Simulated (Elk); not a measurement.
# Magnetic state of CrSe2 from several starts

Wanted: the moments of CrSe2 and the energy of each order that was tried.

Method: PBEsol with U = 4.40 eV, J = 0.90 eV on Cr d; all-electron APW+lo, Dirac cores, scalar-relativistic bands, in Elk 11.2.3 (patched build).

### 1. Set-up

It takes space group P-3m1 (No. 164, trigonal). Conventional cell: a = 3.528 Å, b = 3.528 Å, c = 5.773 Å, α = 90.00°, β = 90.00°, γ = 120.00°. Cr has 6 Se at 2.49 Å nearest. Nearest to Se lie 3 Cr at 2.49 Å. Farther neighbours and most contacts between anions are not listed.

The cell comes from a database of computed structures and need not be the stable phase.

### 2. Run 1 (ferro +)

Parallel moments need no larger cell; this start tests for a ferromagnetic state only. A Hubbard U of customary size acts on the open shell; it was not fitted to this crystal.

The last three numbers of an atom's line are a seed field in its sphere. It points against the wanted moment and shrinks by the factor reducebf each loop.

elk.in

```
tasks
  0
  33
  73

xctype
  22

rgkmax
  7.0

nempty
  12

swidth
  0.003

reducebf
  0.6

epsengy
  1e-05

maxscl
  100

lmaxi
  2

spinpol
  .true.

sppath
  './'

avec
  6.66707811846 0.00000000000 0.00000000000
  -3.33353905923 5.77385901953 0.00000000000
  0.00000000000 0.00000000000 10.90943968080

atoms
  2
  'Cr.in'
  1
  0.0000000000 0.0000000000 0.0000000000   0.000000 0.000000 -0.300000
  'Se.in'
  2
  0.6666666700 0.3333333300 0.7528510100   0.000000 0.000000 0.000000
  0.3333333300 0.6666666700 0.2471489900   0.000000 0.000000 0.000000

ngridk
  6 6 6

dft+u
  1 1
  1 2 0.161697 0.033074

plot3d
  0 0 0
  1 0 0
  0 1 0
  0 0 1
  18 18 29
```

Started as:

```sh
> OMP_NUM_THREADS=2 elk
```

Numbers of over 12 decimals in the logs are rounded to 6 here.

The log of the run:

```text
Warning(gndstate): forces or DFT+U at lmaxo under 8 : 6
  [figures from our tests cut]: type lmaxo 8 and lmaxapw 10

--- INFO.OUT ---
┌─────────────────────────┐
│ Elk code version 11.2.3 │
└─────────────────────────┘

All units are atomic (Hartree, Bohr, etc.)

┌─────────────────────────────────────────────────┐
│ Ground-state run starting from atomic densities │
└─────────────────────────────────────────────────┘

Lattice vectors :
   6.667078118       0.000000000       0.000000000
  -3.333539059       5.773859020       0.000000000
   0.000000000       0.000000000       10.90943968

Reciprocal lattice vectors :
  0.9424196320      0.5441062283      -0.000000000
   0.000000000       1.088212457       0.000000000
   0.000000000      -0.000000000      0.5759402399

Unit cell volume      :    419.9563618
Brillouin zone volume :   0.5906571158

Muffin-tin inner radius fraction :   0.1000000000E-01

Nuclei treated as point charges

Species : 1 (Cr)
 parameters loaded from : Cr.in
 name : chromium
 nuclear charge    :   -24.00000000
 electronic charge :    24.00000000
 atomic mass :    94783.09202
 muffin-tin radius :    2.324810923
 number of radial points in muffin-tin :    993
 inner part over the whole radius :   0.9951229075E-02
 number on inner part of muffin-tin    :    699
 approximate nuclear radius :   0.6987106690E-04
 number of mesh points to nuclear radius :    329
 atomic positions (lattice), magnetic fields (Cartesian) :
  1 :   0.00000000  0.00000000  0.00000000    0.00000000  0.00000000 -0.30000000

Species : 2 (Se)
 parameters loaded from : Se.in
 name : selenium
 nuclear charge    :   -34.00000000
 electronic charge :    34.00000000
 atomic mass :    143935.2749
 muffin-tin radius :    2.324810923
 number of radial points in muffin-tin :    993
 inner part over the whole radius :   0.9911049340E-02
 number on inner part of muffin-tin    :    702
 approximate nuclear radius :   0.7785908700E-04
 number of mesh points to nuclear radius :    343
 atomic positions (lattice), magnetic fields (Cartesian) :
  1 :  -0.33333333  0.33333333 -0.24714899    0.00000000  0.00000000  0.00000000
  2 :   0.33333333 -0.33333333  0.24714899    0.00000000  0.00000000  0.00000000

Total number of atoms per unit cell :    3
Total muffin-tin volume :    157.8965993
 ratio of muffin-tin to unit cell volume :   0.3759833488

Spin treatment :
 spin-polarised
 global magnetic field (Cartesian) :    0.000000000       0.000000000       0.000000000
 collinear magnetisation in z-direction

Number of Bravais lattice symmetries :   24
Number of crystal symmetries         :   12
Crystal has inversion symmetry
Real symmetric eigensolver will be used

k-point grid :      6     6     6
k-point offset :    0.000000000       0.000000000       0.000000000
k-point set is reduced with full crystal symmetry group
Total number of k-points :       34

Muffin-tin radius times maximum |G+k| :    7.000000000
 using average radius
Maximum |G+k| for APW functions       :    3.010997553
Maximum (1/2)|G+k|²                   :    4.533053132
Maximum |G| for potential and density :    12.00000000
Constant for pseudocharge density :    7
 order of it for each species :   14  14
 order of it for pair densities of each species (exact exchange by exxq0 0: 14) :   10  10
Radial integration step length :    1

G-vector grid sizes :     27    27    42
Number of G-vectors :    12287

Maximum angular momentum used for
 APW functions            :    8
 outer part of muffin-tin :    6
 inner part of muffin-tin :    2

Total nuclear charge    :   -92.00000000
Total core charge       :    46.00000000
Total valence charge    :    46.00000000
Total excess charge     :    0.000000000
Total electronic charge :    92.00000000

Effective Wigner radius, rₛ :    1.029064452

Number of empty states         :     36
Total number of valence states :    120
Total number of core states    :     46

Third-order local-orbitals added for an l without core states : T
Total number of local-orbitals :     63

Exchange-correlation functional :     22     0     0
 PBEsol, Phys. Rev. Lett. 100, 136406 (2008)
 gradient requirement :    1
 generalised gradient approximation (GGA)

DFT+U calculation
 fully localised limit (FLL)
 see Phys. Rev. B 52, R5467 (1995)
 species : 1 (Cr), l = 2, U =   0.16169700, J =   0.03307400

Smearing type :    3
 Fermi-Dirac
Smearing width :   0.3000000000E-02
Effective electronic temperature (K) :    947.3250744

Mixing type :    3
 Broyden mixing, J. Phys. A: Math. Gen. 17, L317 (1984)

Kohn-Sham potential initialised from atomic data

┌──────────────────────────────┐
│ Self-consistent loop started │
└──────────────────────────────┘

┌─────────────────┐
│ Loop number : 1 │
└─────────────────┘

Energies :
 Fermi                       :     0.145674
 sum of occupied eigenvalues :     -3432.3287235075
 electron kinetic            :      6027.4606593105
 core electron kinetic       :      5517.3939532197
 Coulomb                     :     -11714.801231867
 Coulomb potential           :     -9174.7602755216
 nuclear-nuclear             :     -749.65308635128
 electron-nuclear            :     -12771.893746230
 Hartree                     :      1806.7456007141
 Madelung                    :     -7127.4210941065
 xc potential                :     -284.95627633701
 xc effective B-field        :    -0.63667943633873E-01
 external B-field            :      0.000000
 exchange                    :     -214.68284553613
 correlation                 :     -5.040416
 DFT+U                       :     0.72119835369002E-01
 electron entropic           :    -0.30441522409635E-02
 total energy                :     -5906.9947584184
 (external B-field energy excluded from total)

Density of states at Fermi energy :    110.3281011
 (states/Hartree/unit cell)

Estimated indirect band gap :   0.7951672117E-03
 from k-point 30 to k-point 33
Estimated direct band gap   :   0.3317978291E-02
 at k-point 26

Charges :
 core                        :    46.00000000
 valence                     :    46.00000000
 interstitial                :    5.339613036
 muffin-tins (core leakage)
  species : 1 (Cr)
   atom 1                    :    21.26079017     ( -0.2216336217E-06)
  species : 2 (Se)
   atom 1                    :    32.69979840     (  0.9756461419E-04)
   atom 2                    :    32.69979840     (  0.9756461419E-04)
 total in muffin-tins        :    86.66038696
 total calculated charge     :    91.99912683
 total charge                :    92.00000000
 error                       :   0.8731661162E-03

Moments :
 interstitial                :   0.2210126405
 muffin-tins
  species : 1 (Cr)
   atom 1                    :    1.707981734
  species : 2 (Se)
   atom 1                    :  -0.2457057577E-01
   atom 2                    :  -0.2457057577E-01
 total in muffin-tins        :    1.658840582
 total moment                :    1.879853223

┌─────────────────┐
│ Loop number : 2 │
└─────────────────┘

Energies :
 Fermi                       :     0.137080
 sum of occupied eigenvalues :     -3432.3296531827
 electron kinetic            :      6027.7923690950
 core electron kinetic       :      5517.3262205470
 Coulomb                     :     -11714.876539814
 Coulomb potential           :     -9174.8453473827
 nuclear-nuclear             :     -749.65308635128
 electron-nuclear            :     -12771.938412162
 Hartree                     :      1806.7149587001
 Madelung                    :     -7127.4538661223
 xc potential                :     -285.18172028830
 xc effective B-field        :    -0.77292032723342E-01
 external B-field            :      0.000000
 exchange                    :     -214.69031672957
 correlation                 :     -5.038304
 DFT+U                       :     0.79204561183922E-01
 electron entropic           :    -0.22802856216634E-02
 total energy                :     -5906.7358673856
 (external B-field energy excluded from total)

Density of states at Fermi energy :    79.60690417
 (states/Hartree/unit cell)

Estimated indirect band gap :   0.1235512263E-02
 from k-point 17 to k-point 18
Estimated direct band gap   :   0.5629248375E-02
 at k-point 6

Charges :
 core                        :    46.00000000
 valence                     :    46.00000000
 interstitial                :    5.335588148
 muffin-tins (core leakage)
  species : 1 (Cr)
   atom 1                    :    21.16995596     ( -0.2216340320E-06)
  species : 2 (Se)
   atom 1                    :    32.74722795     (  0.9761946987E-04)
   atom 2                    :    32.74722795     (  0.9761946987E-04)
 total in muffin-tins        :    86.66441185
 total calculated charge     :    91.99916776
 total charge                :    92.00000000
 error                       :   0.8322429916E-03

Moments :
 interstitial                :   0.2338256271
 muffin-tins
  species : 1 (Cr)
   atom 1                    :    1.831971318
  species : 2 (Se)
   atom 1                    :  -0.3286833072E-01
   atom 2                    :  -0.3286833072E-01
 total in muffin-tins        :    1.766234657
 total moment                :    2.000060284

RMS change in Kohn-Sham potential (target) :    3.539195734     (  0.1000000000E-05)
Absolute change in total energy (target)   :   0.2588910328     (  0.1000000000E-04)

[... loops 3 to 35 left out ...]

┌──────────────────┐
│ Loop number : 36 │
└──────────────────┘

Energies :
 Fermi                       :     0.179110
 sum of occupied eigenvalues :     -3424.0691964085
 electron kinetic            :      6034.4658259280
 core electron kinetic       :      5517.2516489176
 Coulomb                     :     -11721.095024793
 Coulomb potential           :     -9169.3241813343
 nuclear-nuclear             :     -749.65308635128
 electron-nuclear            :     -12790.121215712
 Hartree                     :      1818.6792772701
 Madelung                    :     -7136.4329341262
 xc potential                :     -289.03555752745
 xc effective B-field        :    -0.175283
 external B-field            :      0.000000
 exchange                    :     -215.47476158260
 correlation                 :     -5.042121
 DFT+U                       :     0.180056
 electron entropic           :    -0.12138408150673E-02
 total energy                :     -5906.9672388622
 (external B-field energy excluded from total)

Density of states at Fermi energy :    41.29852605
 (states/Hartree/unit cell)

Estimated indirect band gap :   0.1657173758E-02
 from k-point 32 to k-point 22
Estimated direct band gap   :   0.5498630966E-02
 at k-point 22

Charges :
 core                        :    46.00000000
 valence                     :    46.00000000
 interstitial                :    4.908559986
 muffin-tins (core leakage)
  species : 1 (Cr)
   atom 1                    :    22.55143444     ( -0.2216366095E-06)
  species : 2 (Se)
   atom 1                    :    32.27000279     (  0.9630722796E-04)
   atom 2                    :    32.27000279     (  0.9630722796E-04)
 total in muffin-tins        :    87.09144001
 total calculated charge     :    91.99910211
 total charge                :    92.00000000
 error                       :   0.8978900092E-03

Moments :
 interstitial                :   0.1190202410
 muffin-tins
  species : 1 (Cr)
   atom 1                    :    2.873854532
  species : 2 (Se)
   atom 1                    :  -0.1582304461
   atom 2                    :  -0.1582304461
 total in muffin-tins        :    2.557393640
 total moment                :    2.676413881

RMS change in Kohn-Sham potential (target) :   0.9477468707E-06 (  0.1000000000E-05)
Absolute change in total energy (target)   :   0.6135356671E-05 (  0.1000000000E-04)

Convergence targets achieved

┌──────────────────┐
│ Loop number : 37 │
└──────────────────┘

Energies :
 Fermi                       :     0.179110
 sum of occupied eigenvalues :     -3424.0691934373
 electron kinetic            :      6034.4658231430
 core electron kinetic       :      5517.2516481563
 Coulomb                     :     -11721.095023652
 Coulomb potential           :     -9169.3241751318
 nuclear-nuclear             :     -749.65308635128
 electron-nuclear            :     -12790.121220223
 Hartree                     :      1818.6792829229
 Madelung                    :     -7136.4329360857
 xc potential                :     -289.03555656081
 xc effective B-field        :    -0.175284
 external B-field            :      0.000000
 exchange                    :     -215.47476240036
 correlation                 :     -5.042121
 DFT+U                       :     0.180056
 electron entropic           :    -0.12138460114992E-02
 total energy                :     -5906.9672413989
 (external B-field energy excluded from total)

Density of states at Fermi energy :    41.29871992
 (states/Hartree/unit cell)

Estimated indirect band gap :   0.1657110950E-02
 from k-point 32 to k-point 22
Estimated direct band gap   :   0.5499018705E-02
 at k-point 22

Charges :
 core                        :    46.00000000
 valence                     :    46.00000000
 interstitial                :    4.908559554
 muffin-tins (core leakage)
  species : 1 (Cr)
   atom 1                    :    22.55143543     ( -0.2216366788E-06)
  species : 2 (Se)
   atom 1                    :    32.27000251     (  0.9630722301E-04)
   atom 2                    :    32.27000251     (  0.9630722301E-04)
 total in muffin-tins        :    87.09144045
 total calculated charge     :    91.99910211
 total charge                :    92.00000000
 error                       :   0.8978900504E-03

Moments :
 interstitial                :   0.1190167799
 muffin-tins
  species : 1 (Cr)
   atom 1                    :    2.873867185
  species : 2 (Se)
   atom 1                    :  -0.1582386046
   atom 2                    :  -0.1582386046
 total in muffin-tins        :    2.557389975
 total moment                :    2.676406755

┌──────────────────────────────┐
│ Self-consistent loop stopped │
└──────────────────────────────┘

Warning : forces or DFT+U at lmaxo under 8 : 6

Wrote STATE.OUT
```

Run time: 5 min. Hardware: 2 threads of Arm Neoverse V2, shared host; peak memory 0.2 GiB.

Spin moment in the muffin-tin sphere by atom:

| atom | spin moment in the muffin-tin sphere (μB) |
| --- | --- |
| Cr1 | 2.87 |
| Se2 | -0.16 |
| Se3 | -0.16 |

This step gave:

```yaml
density_of_states_at_the_fermi_level: 1.518 states/eV/cell
moment_between_the_spheres: 0.1190 μB
magnetization: 2.676 μB
final_state: ferromagnetic
```

After 37 cycles the largest moment stands at 2.87 μB.

### 3. Run 2 (antiferro q=(0,1/2,1/2) +-)

Another pattern of signs weighs the neighbour shells otherwise.

This order needs a doubled cell of 6 atoms. Its mesh is chosen so that both cells sample the same points.

elk.in

```
tasks
  0

xctype
  22

rgkmax
  7.0

nempty
  12

swidth
  0.003

reducebf
  0.6

epsengy
  1e-05

maxscl
  100

lmaxi
  2

spinpol
  .true.

sppath
  './'

avec
  6.66707811846 0.00000000000 0.00000000000
  -6.66707811846 11.54771803905 0.00000000000
  -3.33353905923 5.77385901953 10.90943968080

atoms
  2
  'Cr.in'
  2
  0.0000000000 0.0000000000 0.0000000000   0.000000 0.000000 -0.300000
  0.0000000000 0.5000000000 0.0000000000   0.000000 0.000000 0.300000
  'Se.in'
  4
  0.6666666700 0.7902411600 0.7528510100   0.000000 0.000000 0.000000
  0.6666666700 0.2902411600 0.7528510100   0.000000 0.000000 0.000000
  0.3333333300 0.2097588400 0.2471489900   0.000000 0.000000 0.000000
  0.3333333300 0.7097588400 0.2471489900   0.000000 0.000000 0.000000

ngridk
  6 3 6

dft+u
  1 1
  1 2 0.161697 0.033074
```

Started as:

```sh
> OMP_NUM_THREADS=2 elk
```

The log of the run:

```text
┌─────────────────────────┐
│ Elk code version 11.2.3 │
└─────────────────────────┘

All units are atomic (Hartree, Bohr, etc.)

┌─────────────────────────────────────────────────┐
│ Ground-state run starting from atomic densities │
└─────────────────────────────────────────────────┘

Lattice vectors :
   6.667078118       0.000000000       0.000000000
  -6.667078118       11.54771804       0.000000000
  -3.333539059       5.773859020       10.90943968

Species : 1 (Cr)
 muffin-tin radius :    2.324810923
 atomic positions (lattice), magnetic fields (Cartesian) :
  1 :   0.00000000  0.00000000  0.00000000    0.00000000  0.00000000 -0.30000000
  2 :   0.00000000  0.50000000  0.00000000    0.00000000  0.00000000  0.30000000

Species : 2 (Se)
 muffin-tin radius :    2.324810923
 atomic positions (lattice), magnetic fields (Cartesian) :
  1 :  -0.33333333 -0.20975884 -0.24714899    0.00000000  0.00000000  0.00000000
  2 :  -0.33333333  0.29024116 -0.24714899    0.00000000  0.00000000  0.00000000
  3 :   0.33333333  0.20975884  0.24714899    0.00000000  0.00000000  0.00000000
  4 :   0.33333333 -0.29024116  0.24714899    0.00000000  0.00000000  0.00000000

Total number of atoms per unit cell :    6
Total muffin-tin volume :    315.7931986
 ratio of muffin-tin to unit cell volume :   0.3759833488

Spin treatment :
 spin-polarised
 global magnetic field (Cartesian) :    0.000000000       0.000000000       0.000000000
 collinear magnetisation in z-direction

Number of Bravais lattice symmetries :    8
Number of crystal symmetries         :    8
Crystal has inversion symmetry
Real symmetric eigensolver will be used

k-point grid :      6     3     6
k-point offset :    0.000000000       0.000000000       0.000000000
k-point set is reduced with full crystal symmetry group
Total number of k-points :       34

Muffin-tin radius times maximum |G+k| :    7.000000000
 using average radius
Maximum |G+k| for APW functions       :    3.010997553
Maximum (1/2)|G+k|²                   :    4.533053132
Maximum |G| for potential and density :    12.00000000
Constant for pseudocharge density :    7
 order of it for each species :   14  14
 order of it for pair densities of each species (exact exchange by exxq0 0: 14) :   10  10
Radial integration step length :    1

G-vector grid sizes :     27    54    49
Number of G-vectors :    24563

Maximum angular momentum used for
 APW functions            :    8
 outer part of muffin-tin :    6

Number of empty states         :     72
Total number of valence states :    238
Total number of core states    :     92

Third-order local-orbitals added for an l without core states : T
Total number of local-orbitals :    126

Exchange-correlation functional :     22     0     0
 PBEsol, Phys. Rev. Lett. 100, 136406 (2008)
 gradient requirement :    1
 generalised gradient approximation (GGA)

DFT+U calculation
 fully localised limit (FLL)
 see Phys. Rev. B 52, R5467 (1995)
 species : 1 (Cr), l = 2, U =   0.16169700, J =   0.03307400

Smearing type :    3
 Fermi-Dirac
Smearing width :   0.3000000000E-02
Effective electronic temperature (K) :    947.3250744

Mixing type :    3
 Broyden mixing, J. Phys. A: Math. Gen. 17, L317 (1984)

Kohn-Sham potential initialised from atomic data

┌──────────────────────────────┐
│ Self-consistent loop started │
└──────────────────────────────┘

[... earlier loops left out ...]

┌──────────────────┐
│ Loop number : 11 │
└──────────────────┘

[key lines of the parts left out:]
total energy                :     -11812.315867111
```

Run time: 7.7 min. Hardware: 2 threads; peak memory 0.34 GiB.

The run was cut off at its time limit.

It was cut off while still iterating. More time helps where the residual falls; where it has stalled, the mixing must change.

[end of part 1 of 2]

[Logs and program files are shortened in this print: banners, set-up blocks, solver, clock and traceback lines can be left out without a mark of their own.]

[Logs are printed without paths, hosts, clocks, repeated set-up lines and the standing remarks that a program may print on its own settings, such as how far it seeks lower states.]

[Hosts, paths, dates, database ids (printed as entryN), source tags and the programs' standing remarks are cut or masked in the printed files.]

[Where a cell is said to come from a database of computed structures, the database is the Materials Project.]
